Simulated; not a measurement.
# Sb on the P site in BP: levels by LDA and G0W0, part 2 of 2

Where do the states of Sb on the P site in BP lie, and how far does G0W0 move them?

LDA, HSE06 and G0W0 in a supercell, plane waves, PAW. Known limits of the many-body steps: not at the basis limit; no spin-orbit coupling; coarse k mesh.

So far. Step 3 (The perfect supercell: G0W0): The gap on the mesh goes from 1.30 eV to 1.82 eV, a correction of +0.52 eV. Between the two edge states, bare exchange in place of the xc potential would open the gap by 6.06 eV, and correlation takes back 5.55 eV. Step 4 (The perfect supercell: HSE06): The gap stands +0.77 eV against LDA.

### 7. The defect cell: G0W0, 2×2×2 mesh, 394 empty bands, screening to 85 eV, PAW set soft_1 files

This step: G0W0 on LDA, plane waves, PAW; PAW set soft_1.

Input file input.yaml:

```yaml
crystal:
  lattice:
    - [-4.538, 4.538, -4.538]
    - [4.538, 4.538, 4.538]
    - [4.538, -4.538, -4.538]
  atoms:
    - { symbol: B, position: [0.0, -0.0247717406, 0.0] }
    - { symbol: B, position: [0.2747717406, 0.5247717406, 0.2747717406] }
    - { symbol: B, position: [0.5019879638, 0.0040662996, 0.5019879638] }
    - { symbol: B, position: [0.7479216642, 0.4959337004, 0.7479216642] }
    - { symbol: B, position: [0.7252282594, 0.25, 0.0] }
    - { symbol: B, position: [0.0, 0.7480120362, 0.2520783358] }
    - { symbol: B, position: [0.2520783358, 0.25, 0.4980120362] }
    - { symbol: B, position: [0.5019879638, 0.7519879638, 0.7540662996] }
    - { symbol: B, position: [0.4980120362, 0.5020783358, 0.0] }
    - { symbol: B, position: [0.7479216642, -0.0020783358, 0.2459337004] }
    - { symbol: B, position: [0.0, 0.5020783358, 0.4980120362] }
    - { symbol: B, position: [0.2459337004, -0.0020783358, 0.7479216642] }
    - { symbol: B, position: [0.2520783358, 0.7480120362, 0.0] }
    - { symbol: B, position: [0.4980120362, 0.25, 0.2520783358] }
    - { symbol: B, position: [0.7540662996, 0.7519879638, 0.5019879638] }
    - { symbol: B, position: [0.0, 0.25, 0.7252282594] }
    - { symbol: Sb, position: [0.0, 0.25, 0.0] }
    - { symbol: P, position: [0.254593036, 0.7559834307, 0.254593036] }
    - { symbol: P, position: [0.5, 0.25, 0.5] }
    - { symbol: P, position: [0.7486096053, 0.7440165693, 0.7486096053] }
    - { symbol: P, position: [0.745406964, 0.5013903947, 0.0] }
    - { symbol: P, position: [0.0, -0.004593036, 0.2513903947] }
    - { symbol: P, position: [0.254593036, 0.504593036, 0.5059834307] }
    - { symbol: P, position: [0.4940165693, -0.0013903947, 0.7486096053] }
    - { symbol: P, position: [0.5, 0.75, 0.0] }
    - { symbol: P, position: [0.745406964, 0.25, 0.2513903947] }
    - { symbol: P, position: [0.0, 0.75, 0.5] }
    - { symbol: P, position: [0.2513903947, 0.25, 0.745406964] }
    - { symbol: P, position: [0.2513903947, -0.004593036, 0.0] }
    - { symbol: P, position: [0.5059834307, 0.504593036, 0.254593036] }
    - { symbol: P, position: [0.7486096053, -0.0013903947, 0.4940165693] }
    - { symbol: P, position: [0.0, 0.5013903947, 0.745406964] }
kpoints:
  mp_grid: { grid: [2, 2, 2] }
hamiltonian:
  xc: lda
  pseudopotentials: { kind: paw, paw: { folder: soft_1 }, xc_functional: pbe }
scf:
  occupations: { method: fixed }
gw:
  n_empty_bands: 394
  ecut_chi: 85.0
  qp_bands: [v5, c5]
  screening: { model: contour_deformation }
```

The run is started by

```
dft run input.yaml --threads 4 --pin off --max-ram 17510MiB --backend cpu --events-out ev --progress --plain --runs-dir out
```

Numbers of over 12 decimals in the logs are rounded to 6 here.

The log of the run:

```text
[...]
Crystal: 32 atoms, lattice volume = 373.812 Å³
Basis set: ecut = 420 eV, 7395 PW (Γ)
Bands: 101, of which v1, the nominal top of the filled ones, is band 69 counted from 1 (68 counted from 0)
Symmetry: 24 space group operations
[...]
k-points: 3 of 8
[...]
SCF iter   1: F=—  HF=-19647.052817 eV  |F-HF|=—  |Δ(HF+E_count)|=         —  Δρ=9.40e-2  dr2=3.82e1  ethr=3.10e-3  ⟨swp⟩=5.3  Hψ=1136  notcnv=0  defer=84
[...]
SCF iter   8: F=-19633.594274 eV  HF=-19633.594274 eV  |F-HF|=7.64e-11  |Δ(HF+E_count)|=   2.38e-8  Δρ=1.12e-6  dr2=4.77e-9  ethr=7.25e-11  ⟨swp⟩=17.3  Hψ=2083  notcnv=0
SCF 1 converged in 8 iterations: F = -19633.594274 eV  dr2 = 4.77e-9
[...]
G₀W₀ screening: q 1/3
[... further progress lines ...]
[...]
SCF converged after 8 iterations
Free energy (F): -19633.594274 eV
[...]
Internal energy: -19633.594274 eV  (E = F + TS)
E sigma→0 (E₀):  -19633.594274 eV
Fermi energy:    9.650976 eV
[...]
--- Band table (eV) ---
  k-point 0: bands = [... 65 lower, 8.0902, 9.6510, 9.6510, 9.6510, 10.8314, 10.8314, 10.8314, 11.0098, ... 28 higher]
  k-point 1: bands = [... 65 lower, 7.7477, 7.9576, 9.0503, 9.3384, 11.5031, 11.7286, 12.3042, 12.4431, ... 28 higher]
  k-point 2: bands = [... 65 lower, 7.7557, 8.3133, 8.3133, 8.3133, 11.2073, 11.2073, 11.3868, 11.3868, ... 28 higher]
[...]
0    65      8.0902   -16.6542     2.0504   -14.6643  0.7842     8.1506     8.1507  root
     0    66      8.0902   -16.6542     2.0504   -14.6643  0.7842     8.1506     8.1507  root
     0    67      9.6510   -16.3777     1.5747   -14.9925  0.7910     9.8402     9.8405  root
     0    68      9.6510   -16.3777     1.5747   -14.9925  0.7910     9.8402     9.8405  root
     0    69      9.6510   -16.3777     1.5747   -14.9925  0.7910     9.8402     9.8405  root
     0    70     10.8314    -7.5087    -3.8877   -12.0617  0.8021    11.5001    11.4967  root
     0    71     10.8314    -7.5087    -3.8877   -12.0617  0.8021    11.5001    11.4967  root
     0    72     10.8314    -7.5087    -3.8877   -12.0617  0.8021    11.5001    11.4967  root
     0    73     11.0098    -7.5055    -3.9483   -12.2382  0.8078    11.7990    11.7942  root
     0    74     11.1531    -7.3188    -3.9734   -12.0428  0.8079    11.9083    11.9038  root
     1    65      7.3769   -17.1456     2.3292   -14.8186  0.7767     7.3792     7.3792  root
     1    66      7.7477   -16.4019     2.0211   -14.4305  0.7828     7.7973     7.7974  root
     1    67      7.9576   -16.3502     1.9885   -14.4308  0.7852     8.0266     8.0267  root
     1    68      9.0503   -16.7703     1.8233   -15.0736  0.7874     9.1768     9.1770  root
[...]
2    70     11.2073    -8.0823    -3.8702   -12.7543  0.7994    12.0143    12.0091  root
     2    71     11.2073    -8.0823    -3.8702   -12.7543  0.7994    12.0143    12.0091  root
     2    72     11.3868    -8.1999    -3.8613   -12.8658  0.8008    12.1964    12.1913  root
     2    73     11.3868    -8.1999    -3.8613   -12.8658  0.8008    12.1964    12.1913  root
     2    74     11.3868    -8.1999    -3.8613   -12.8658  0.8008    12.1964    12.1913  root
```

Elapsed: 81 s, on 4 threads of Arm Neoverse V1, shared host; peak memory 2.4 GiB.

This step gave:

```yaml
bands_summed: 463
rpa_eps_infinity_on_this_mesh_eigenvalues: 9.727, 9.727, 9.727
plane_waves_in_the_screening_matrix: 675
q_points_in_the_mesh: 8
g0w0_highest_filled_to_lowest_empty_level: 1.656 eV
k_of_the_highest_filled_level: 0, 0, 0
k_of_the_lowest_empty_level: 0, 0, 0
the_same_at_the_start: 1.180 eV
z_of_the_highest_filled_level: 0.7910
z_of_the_lowest_empty_level: 0.8021
least_direct_g0w0_gap_on_the_computed_points: 1.656 eV
```

The gap on the mesh goes from 1.18 eV to 1.66 eV, a correction of +0.48 eV. Between the two edge states, bare exchange in place of the xc potential would open the gap by 5.94 eV, and correlation takes back 5.46 eV.

Limits: finite bands, cutoff and mesh; no spin-orbit coupling; coarse k mesh. v1 is the top filled band, c1 the lowest empty one. Levels before and after the correction, in eV, zero at the valence-band top of each column:

```
           conduction bottom  valence top
Kohn-Sham               1.18         0.00
     G0W0               1.66         0.00
```

```
             level  occupation  energy (eV)
Kohn-Sham  Γ v5-v4           2       -1.561
Kohn-Sham  Γ v3-v1           2        0.000
Kohn-Sham  Γ c1-c3           0        1.180
Kohn-Sham     Γ c4           0        1.359
Kohn-Sham     Γ c5           0        1.502
     G0W0  Γ v5-v4           2       -1.690
     G0W0  Γ v3-v1           2        0.000
     G0W0  Γ c1-c3           0        1.656
     G0W0     Γ c4           0        1.954
     G0W0     Γ c5           0        2.063
```

### 8. The defect cell: HSE06

This step: DFT, HSE06, plane waves, PAW; PAW set soft_1.

input.yaml, as its differences from that of step 7:

```diff
@@ -41,10 +41,8 @@
 hamiltonian:
-  xc: lda
-  pseudopotentials: { kind: paw, paw: { folder: soft_1 }, xc_functional: pbe }
+  xc: hse06
+  pseudopotentials: { kind: paw, paw: { folder: soft_1 } }
 scf:
   occupations: { method: fixed }
-gw:
-  n_empty_bands: 394
-  ecut_chi: 85.0
-  qp_bands: [v5, c5]
-  screening: { model: contour_deformation }
+  n_extra_bands: 7
+output:
+  eigenvalues: true
```

The log of the run:

```text
[...]
Crystal: 32 atoms, lattice volume = 373.812 Å³
Basis set: ecut = 420 eV, 7395 PW (Γ)
Bands: 76, of which v1, the nominal top of the filled ones, is band 69 counted from 1 (68 counted from 0)
Symmetry: 24 space group operations
[...]
k-points: 3 of 8
[...]
SCF iter   1: F=—  HF=-20337.324208 eV  |F-HF|=—  |Δ(HF+E_count)|=         —  Δρ=9.49e-2  dr2=3.90e1  ethr=1.00e-1  ⟨swp⟩=4.3  Hψ=911  notcnv=0
[...]
SCF iter   7: F=-20325.205425 eV  HF=-20325.205474 eV  |F-HF|=4.88e-5  |Δ(HF+E_count)|=   1.67e-4  Δρ=1.51e-4  dr2=9.80e-5  ethr=1.82e-7  ⟨swp⟩=5.7  Hψ=806  notcnv=0
SCF 1 stopped early in 7 iterations: F = -20325.205425 eV  dr2 = 9.80e-5
[...]
Frozen-core exchange: fock
SCF iter   1: F=—  HF=-20340.184407 eV  |F-HF|=—  |Δ(HF+E_count)|=         —  Δρ=4.60e-3  dr2=4.78e-2  ethr=7.10e-7  ⟨swp⟩=8.3  Hψ=1442  notcnv=0
[...]
SCF iter   6: F=-20340.212549 eV  HF=-20340.212575 eV  |F-HF|=2.61e-5  |Δ(HF+E_count)|=   1.52e-3  Δρ=1.29e-4  dr2=5.43e-5  ethr=2.44e-8  ⟨swp⟩=5.0  Hψ=898  notcnv=0
SCF 2 stopped early in 6 iterations: F = -20340.212549 eV  dr2 = 5.43e-5
hybrid outer 1: dexx = +5.870e-2 eV, tail = 1.55e-4 eV
[...]
Frozen-core exchange: fock
SCF iter   1: F=—  HF=-20340.211838 eV  |F-HF|=—  |Δ(HF+E_count)|=         —  Δρ=3.07e-5  dr2=4.66e-6  ethr=5.61e-7  ⟨swp⟩=2.0  Hψ=504  notcnv=0
[...]
SCF iter   4: F=-20340.211839 eV  HF=-20340.211839 eV  |F-HF|=3.92e-9  |Δ(HF+E_count)|=   5.98e-8  Δρ=1.18e-6  dr2=1.16e-8  ethr=3.99e-12  ⟨swp⟩=3.0  Hψ=1254  notcnv=0
SCF 3 converged in 4 iterations: F = -20340.211839 eV  dr2 = 1.16e-8
[...]
Free energy (F): -20340.211839 eV
Frozen-core exchange: fock
[...]
Internal energy: -20340.211839 eV  (E = F + TS)
E sigma→0 (E₀):  -20340.211839 eV
Fermi energy:    9.468794 eV
[...]
--- Band table (eV) ---
  k-point 0: bands = [... 65 lower, 7.7708, 9.4688, 9.4688, 9.4688, 11.3741, 11.3741, 11.3741, 11.6738, ... 3 higher]
  k-point 1: bands = [... 65 lower, 7.4382, 7.6647, 8.7903, 9.1315, 12.1440, 12.3679, 12.9816, 13.1383, ... 3 higher]
  k-point 2: bands = [... 65 lower, 7.3630, 8.0196, 8.0196, 8.0196, 11.8274, 11.8274, 12.0111, 12.0111, ... 3 higher]
```

The job ended after 35 s (4 threads; peak memory 2.8 GiB; 2.1 min of CPU time).

Numbers from this step:

| Item | Value |
| --- | --- |
| highest filled to lowest empty level | 1.905 eV |
| highest filled level at | k = Γ |
| lowest empty level at | k = Γ |
| least direct gap | 1.905 eV |
| exact-exchange fraction | 0.25 |

The gap stands +0.72 eV against LDA.

### 9. Levels and corrections

Bands near the gap of the defect cell: share of density within 3 Å of the centre, width over the mesh, and mean G0W0 correction less that of v1. Within a degenerate set only the sum of the shares has meaning.

```
band  share near centre  LDA width (eV)  mean correction (eV)     Z
  v5               0.33            0.71                 −0.12  0.78
  v4               0.50            0.34                 −0.10  0.78
  v3               0.49            1.69                 −0.03  0.79
  v2               0.24            1.34                 −0.01  0.79
  v1               0.39            1.34                 +0.00  0.79
  c1               0.22            0.67                 +0.59  0.80
  c2               0.36            0.90                 +0.59  0.80
  c3               0.29            1.47                 +0.62  0.80
  c4               0.26            1.43                 +0.66  0.80
  c5               0.27            1.33                 +0.65  0.80
```

```
level  gap, perfect (eV)  highest filled to lowest empty, defect cell (eV)
  LDA               1.30                                              1.18
HSE06               2.07                                              1.91
 G0W0               1.82                                              1.66
```

### 10. Results

| Quantity | Value |
| --- | --- |
| LDA, defect cell | 1.18 eV |
| HSE06, defect cell | 1.91 eV |
| G0W0, defect cell | 1.66 eV |
| G0W0, perfect cell | 1.82 eV |
| supercell | 32 atoms, 2×2×2 mesh |
| known limits | not at the basis limit; no spin-orbit coupling; coarse k mesh |

In words: No band shown gathers strongly near the centre, so the defect puts no clear level into the gap. G0W0 opens the host gap by +0.52 eV and the separation of highest filled and lowest empty level in the defect cell by +0.48 eV. Levels are vertical, at one geometry; charge transition levels would need relaxation in each state. The 2×2×2 mesh is coarse for this cell (its supercell is 16 Å along the shortest edge). The RPA ε∞ on it, from the LDA start, is 9.73; such meshes misread the long-range screening, most where the gap is narrow. The many-body steps are scalar-relativistic: spin-orbit coupling is not in them.

[Paths, hosts, dates, memory and timing lines, banners, echoed tables and standing remarks are left out of the program output.]

[Logs are printed without paths, hosts, clocks, repeated set-up lines and the standing remarks that a program may print on its own settings, such as how far it seeks lower states.]

[Runs of the session that timed out or met a known fault of the program may be left out.]

[Cells called generated may have been cut or substituted from an entry of the Crystallography Open Database or the Materials Project.]

[Hosts, paths, dates, database ids (printed as entryN), source tags and the programs' standing remarks are cut or masked in the printed files.]
